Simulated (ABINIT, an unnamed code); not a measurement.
# Converging GW for P2Ru (Pnnm) in ABINIT

What does each rung of G0W0 on P2Ru (Pnnm) cost, and what does it buy?

Main program and level: ABINIT 10.8.3; LDA and many-body steps on it, plane waves.

Most raw output is cut from this account.

## Step 1: Set-up

Symmetry: Pnnm, No. 58, orthorhombic system. The conventional cell has a = 5.117 Å, b = 5.891 Å, c = 2.871 Å, α = 90.00°, β = 90.00°, γ = 90.00°. Nearest to P lie 1 P at 2.23 Å and 3 Ru at 2.35 to 2.37 Å. Nearest to Ru lie 6 P at 2.35 to 2.37 Å. Farther neighbours are not listed.

The cell and positions come from the Crystallography Open Database and are kept as given unless a step says otherwise.

## Step 2: Empty states on the mesh, 4×2×4 mesh, 447 bands

This step: ABINIT 10.8.3; DFT, LDA, plane waves, norm-conserving pseudopotentials.

The sums over transitions need many empty states on a uniform mesh; this step solves for them.

run.abi

```
acell 3*1.0 Angstrom
rprim 
  5.116900000000 0.000000000000 0.000000000000
  0.000000000000 5.891500000000 0.000000000000
  0.000000000000 0.000000000000 2.870900000000
ntypat 2
znucl 15 44
natom 6
typat 1 1 1 1 2 2
xred 
  0.161700000000 0.372700000000 0.000000000000
  0.838300000000 0.627300000000 0.000000000000
  0.661700000000 0.127300000000 0.500000000000
  0.338300000000 0.872700000000 0.500000000000
  0.000000000000 0.000000000000 0.000000000000
  0.500000000000 0.500000000000 0.500000000000
pp_dirpath "pseudos"
pseudos "P.upf, Ru.upf"
ecut 40
ngkpt 4 2 4
nshiftk 1
shiftk 0 0 0
kptopt 1
chksymbreak 0
iscf -2
irdden 1
istwfk *1
nband 447
nbdbuf 40
tolwfr 1e-09
nstep 60
prtvol 0
indata_prefix "in"
outdata_prefix "out"
tmpdata_prefix "tmp"
```

Command:

```console
OMP_NUM_THREADS=1 mpirun -n 16 abinit run.abi > log
```

Run time: 6.4 min. Hardware: 16 MPI ranks of Arm Neoverse V2, shared host; peak memory 2 GiB.

This step gave:

```yaml
gap: 0.4607 eV
k_of_the_valence_top: 0, 0.5, 0.5
k_of_the_conduction_bottom: 0, 0, 0.25
least_direct_gap: 1.336 eV
k_points_computed: 18
lowest_point_of_the_top_converged_band_above_the_valence_top: 138.2085 eV
```

On this mesh the gap is 0.461 eV.

The density comes from a self-consistent run that is not shown.

## Step 3: Screening, 4×2×4 mesh, 73 bands, screening to 95.2 eV

The RPA dielectric matrix is built and inverted for each q.

This step: RPA screening on LDA, plane waves, norm-conserving pseudopotentials.

run.abi: that of step 2 with these lines changed.

```diff
@@ -24,10 +24,11 @@
 chksymbreak 0
-iscf -2
-irdden 1
 istwfk *1
-nband 447
-nbdbuf 40
-tolwfr 1e-09
-nstep 60
-prtvol 0
+occopt 1
+irdwfk 1
+optdriver 3
+nband 73
+ecuteps 3.5
+inclvkb 2
+awtr 1
+symchi 1
 indata_prefix "in"
```

Wall time 56 s (16 MPI ranks); peak memory 12 GiB; 15 min of CPU time.

Numbers from this step:

```
ε∞ with local fields, on this mesh, along the program's q direction : 14.64
the same without local fields                                       : 15.42
plasma frequency                                                    : 28.78 eV
plane waves in the screening matrix                                 : 185
```

Local fields lower ε∞ by 5 %. On a Γ-centred mesh this coarse the value itself is usually too large, while a short band sum pulls it down.

## Step 4: 73 bands, 95.2 eV

The self-energy is evaluated for the states that the input lists, and the levels follow from it, in one-shot runs by the linearised quasiparticle equation.

This step: G0W0 on LDA, plane waves, norm-conserving pseudopotentials.

run.abi: that of step 3 with these lines changed.

```diff
@@ -27,8 +27,19 @@
 irdwfk 1
-optdriver 3
+optdriver 4
 nband 73
+gwcalctyp 0
+ecutsigx 40
+symsigma 1
+nkptgw 3
+kptgw 
+  0.0000000000 0.5000000000 0.5000000000
+  0.0000000000 0.0000000000 0.2500000000
+  0.0000000000 0.0000000000 0.0000000000
+bdgw 
+  25 28
+  25 28
+  25 28
 ecuteps 3.5
-inclvkb 2
-awtr 1
-symchi 1
+irdscr 1
+ppmodel 1
 indata_prefix "in"
```

The job ended after 5.8 s (16 MPI ranks; peak memory 3.6 GiB; 90 s of CPU time).

This step gave:

```yaml
g0w0_gap_on_the_points_computed: 0.8490 eV
starting_gap_on_the_mesh: 0.4607 eV
k_of_the_valence_top: 0, 0, 0
k_of_the_conduction_bottom: 0, 0, 0.25
z_at_the_valence_top: 0.77
z_at_the_conduction_bottom: 0.784
least_direct_g0w0_gap_on_the_computed_points: 1.441 eV
```

The gap on the mesh goes from 0.46 eV to 0.85 eV, a correction of +0.39 eV.

## Step 5: Screening, 4×2×4 mesh, 181 bands, screening to 176.9 eV

This step: RPA screening on LDA, plane waves, norm-conserving pseudopotentials.

run.abi: that of step 4 with these lines changed.

```diff
@@ -27,19 +27,8 @@
 irdwfk 1
-optdriver 4
-nband 73
-gwcalctyp 0
-ecutsigx 40
-symsigma 1
-nkptgw 3
-kptgw 
-  0.0000000000 0.5000000000 0.5000000000
-  0.0000000000 0.0000000000 0.2500000000
-  0.0000000000 0.0000000000 0.0000000000
-bdgw 
-  25 28
-  25 28
-  25 28
-ecuteps 3.5
-irdscr 1
-ppmodel 1
+optdriver 3
+nband 181
+ecuteps 6.5
+inclvkb 2
+awtr 1
+symchi 1
 indata_prefix "in"
```

Wall time 3.8 min (16 MPI ranks); peak memory 15 GiB; 61 min of CPU time.

This step gave:

```
ε∞ with local fields, on this mesh, along the program's q direction : 14.61
the same without local fields                                       : 15.49
plasma frequency                                                    : 28.78 eV
plane waves in the screening matrix                                 : 449
```

## Step 6: 181 bands, 176.9 eV

This step: G0W0 on LDA, plane waves, norm-conserving pseudopotentials.

run.abi: that of step 5 with these lines changed.

```diff
@@ -27,8 +27,19 @@
 irdwfk 1
-optdriver 3
+optdriver 4
 nband 181
+gwcalctyp 0
+ecutsigx 40
+symsigma 1
+nkptgw 3
+kptgw 
+  0.0000000000 0.5000000000 0.5000000000
+  0.0000000000 0.0000000000 0.2500000000
+  0.0000000000 0.0000000000 0.0000000000
+bdgw 
+  25 28
+  25 28
+  25 28
 ecuteps 6.5
-inclvkb 2
-awtr 1
-symchi 1
+irdscr 1
+ppmodel 1
 indata_prefix "in"
```

It took 28 s on 16 MPI ranks; peak memory 9.4 GiB.

This step gave:

| Quantity | Value |
| --- | --- |
| G0W0 gap on the points computed | 0.8230 eV |
| starting gap on the mesh | 0.4607 eV |
| k of the valence top | 0, 0, 0 |
| k of the conduction bottom | 0, 0, 0.25 |
| Z at the valence top | 0.765 |
| Z at the conduction bottom | 0.778 |
| least direct G0W0 gap on the computed points | 1.316 eV |

Against G0W0 in ABINIT (4×2×4 mesh, 73 bands, screening to 95.2 eV, Godby-Needs plasmon pole), the gap moves by −0.026 eV.

## Step 7: Screening, 4×2×4 mesh, 407 bands, screening to 272.1 eV

This step: RPA screening on LDA, plane waves, norm-conserving pseudopotentials.

run.abi: that of step 6 with these lines changed.

```diff
@@ -27,19 +27,8 @@
 irdwfk 1
-optdriver 4
-nband 181
-gwcalctyp 0
-ecutsigx 40
-symsigma 1
-nkptgw 3
-kptgw 
-  0.0000000000 0.5000000000 0.5000000000
-  0.0000000000 0.0000000000 0.2500000000
-  0.0000000000 0.0000000000 0.0000000000
-bdgw 
-  25 28
-  25 28
-  25 28
-ecuteps 6.5
-irdscr 1
-ppmodel 1
+optdriver 3
+nband 407
+ecuteps 10
+inclvkb 2
+awtr 1
+symchi 1
 indata_prefix "in"
```

Wall time 15 min (16 MPI ranks); peak memory 21 GiB; 4 h of CPU time.

This step gave:

| Property | Result |
| --- | --- |
| ε∞ with local fields, on this mesh, along the program's q direction | 14.61 |
| the same without local fields | 15.49 |
| plasma frequency | 28.78 eV |
| plane waves in the screening matrix | 861 |

## Step 8: 407 bands, 272.1 eV

This step: G0W0 on LDA, plane waves, norm-conserving pseudopotentials.

run.abi: that of step 7 with these lines changed.

```diff
@@ -27,8 +27,19 @@
 irdwfk 1
-optdriver 3
+optdriver 4
 nband 407
+gwcalctyp 0
+ecutsigx 40
+symsigma 1
+nkptgw 3
+kptgw 
+  0.0000000000 0.5000000000 0.5000000000
+  0.0000000000 0.0000000000 0.2500000000
+  0.0000000000 0.0000000000 0.0000000000
+bdgw 
+  25 28
+  25 28
+  25 28
 ecuteps 10
-inclvkb 2
-awtr 1
-symchi 1
+irdscr 1
+ppmodel 1
 indata_prefix "in"
```

Wall time 3.1 min (16 MPI ranks); peak memory 24 GiB; 50 min of CPU time.

This step gave:

```yaml
g0w0_gap_on_the_points_computed: 0.8370 eV
starting_gap_on_the_mesh: 0.4607 eV
k_of_the_valence_top: 0, 0, 0
k_of_the_conduction_bottom: 0, 0, 0.25
least_direct_g0w0_gap_on_the_computed_points: 1.389 eV
```

Against G0W0 in ABINIT (4×2×4 mesh, 181 bands, screening to 176.9 eV, Godby-Needs plasmon pole), the gap moves by +0.014 eV.

## Step 9: Side by side

Times are wall times on 16 MPI ranks of Arm Neoverse V2, shared host, good to a factor of about two. A run's time includes the screening step that it read.

```csv
run,mesh,bands,screening cutoff (eV),DFT gap (eV),gap on the mesh (eV),direct (eV),ε∞ used,time
"73 bands, 95.2 eV",4×2×4,73,95.2,0.461,0.849,1.441,14.64,62 s
"181 bands, 176.9 eV",4×2×4,181,176.9,0.461,0.823,1.316,14.61,4.3 min
"407 bands, 272.1 eV",4×2×4,407,272.1,0.461,0.837,1.389,14.61,18 min
```

## Step 10: Summary of results

```yaml
73_bands_95p2_ev: 0.849 eV
181_bands_176p9_ev: 0.823 eV
407_bands_272p1_ev: 0.837 eV
known_limits: not at the basis limit; no spin polarisation; d states lean on the start; no spin-orbit coupling; coarse k mesh
```

From the first rung to the last the gap moves by −0.01 eV for 18 times the time. The gap turns back along the series, so no limit is drawn from it. In the G0W0 runs levels were corrected at 3 k points alone, so a gap called «on the mesh» is the least over those, and an edge elsewhere would be missed. The 4×2×4 mesh is coarse for this cell, which bears on the long-range parts of exchange and screening. The runs have no spin polarisation. For a closed low-spin shell that is the natural state; where a d or f shell is open it is a constraint, and the gap is then not the crystal's own. With d states at the gap, one-shot GW leans hard on its start. The many-body steps are scalar-relativistic: spin-orbit coupling is not in them.

[Paths, hosts, dates, memory and timing lines, banners, echoed tables and standing remarks are left out of the program output.]

[Logs are printed without paths, hosts, clocks, repeated set-up lines and the standing remarks that a program may print on its own settings, such as how far it seeks lower states.]

[Runs of the session that timed out or met a known fault of the program may be left out.]

[Hosts, paths, dates, database ids (printed as entryN), source tags and the programs' standing remarks are cut or masked in the printed files.]

[G0W0 gaps are taken among the corrected bands and points alone; a level outside them can change the order at an edge.]

[Where the unnamed code stands beside ABINIT at settings called matched, ABINIT's density can come from a denser mesh and the files from another edition; pairs whose starting gaps differed by over 0.03 eV were left out, so agreement reads better than it is.]
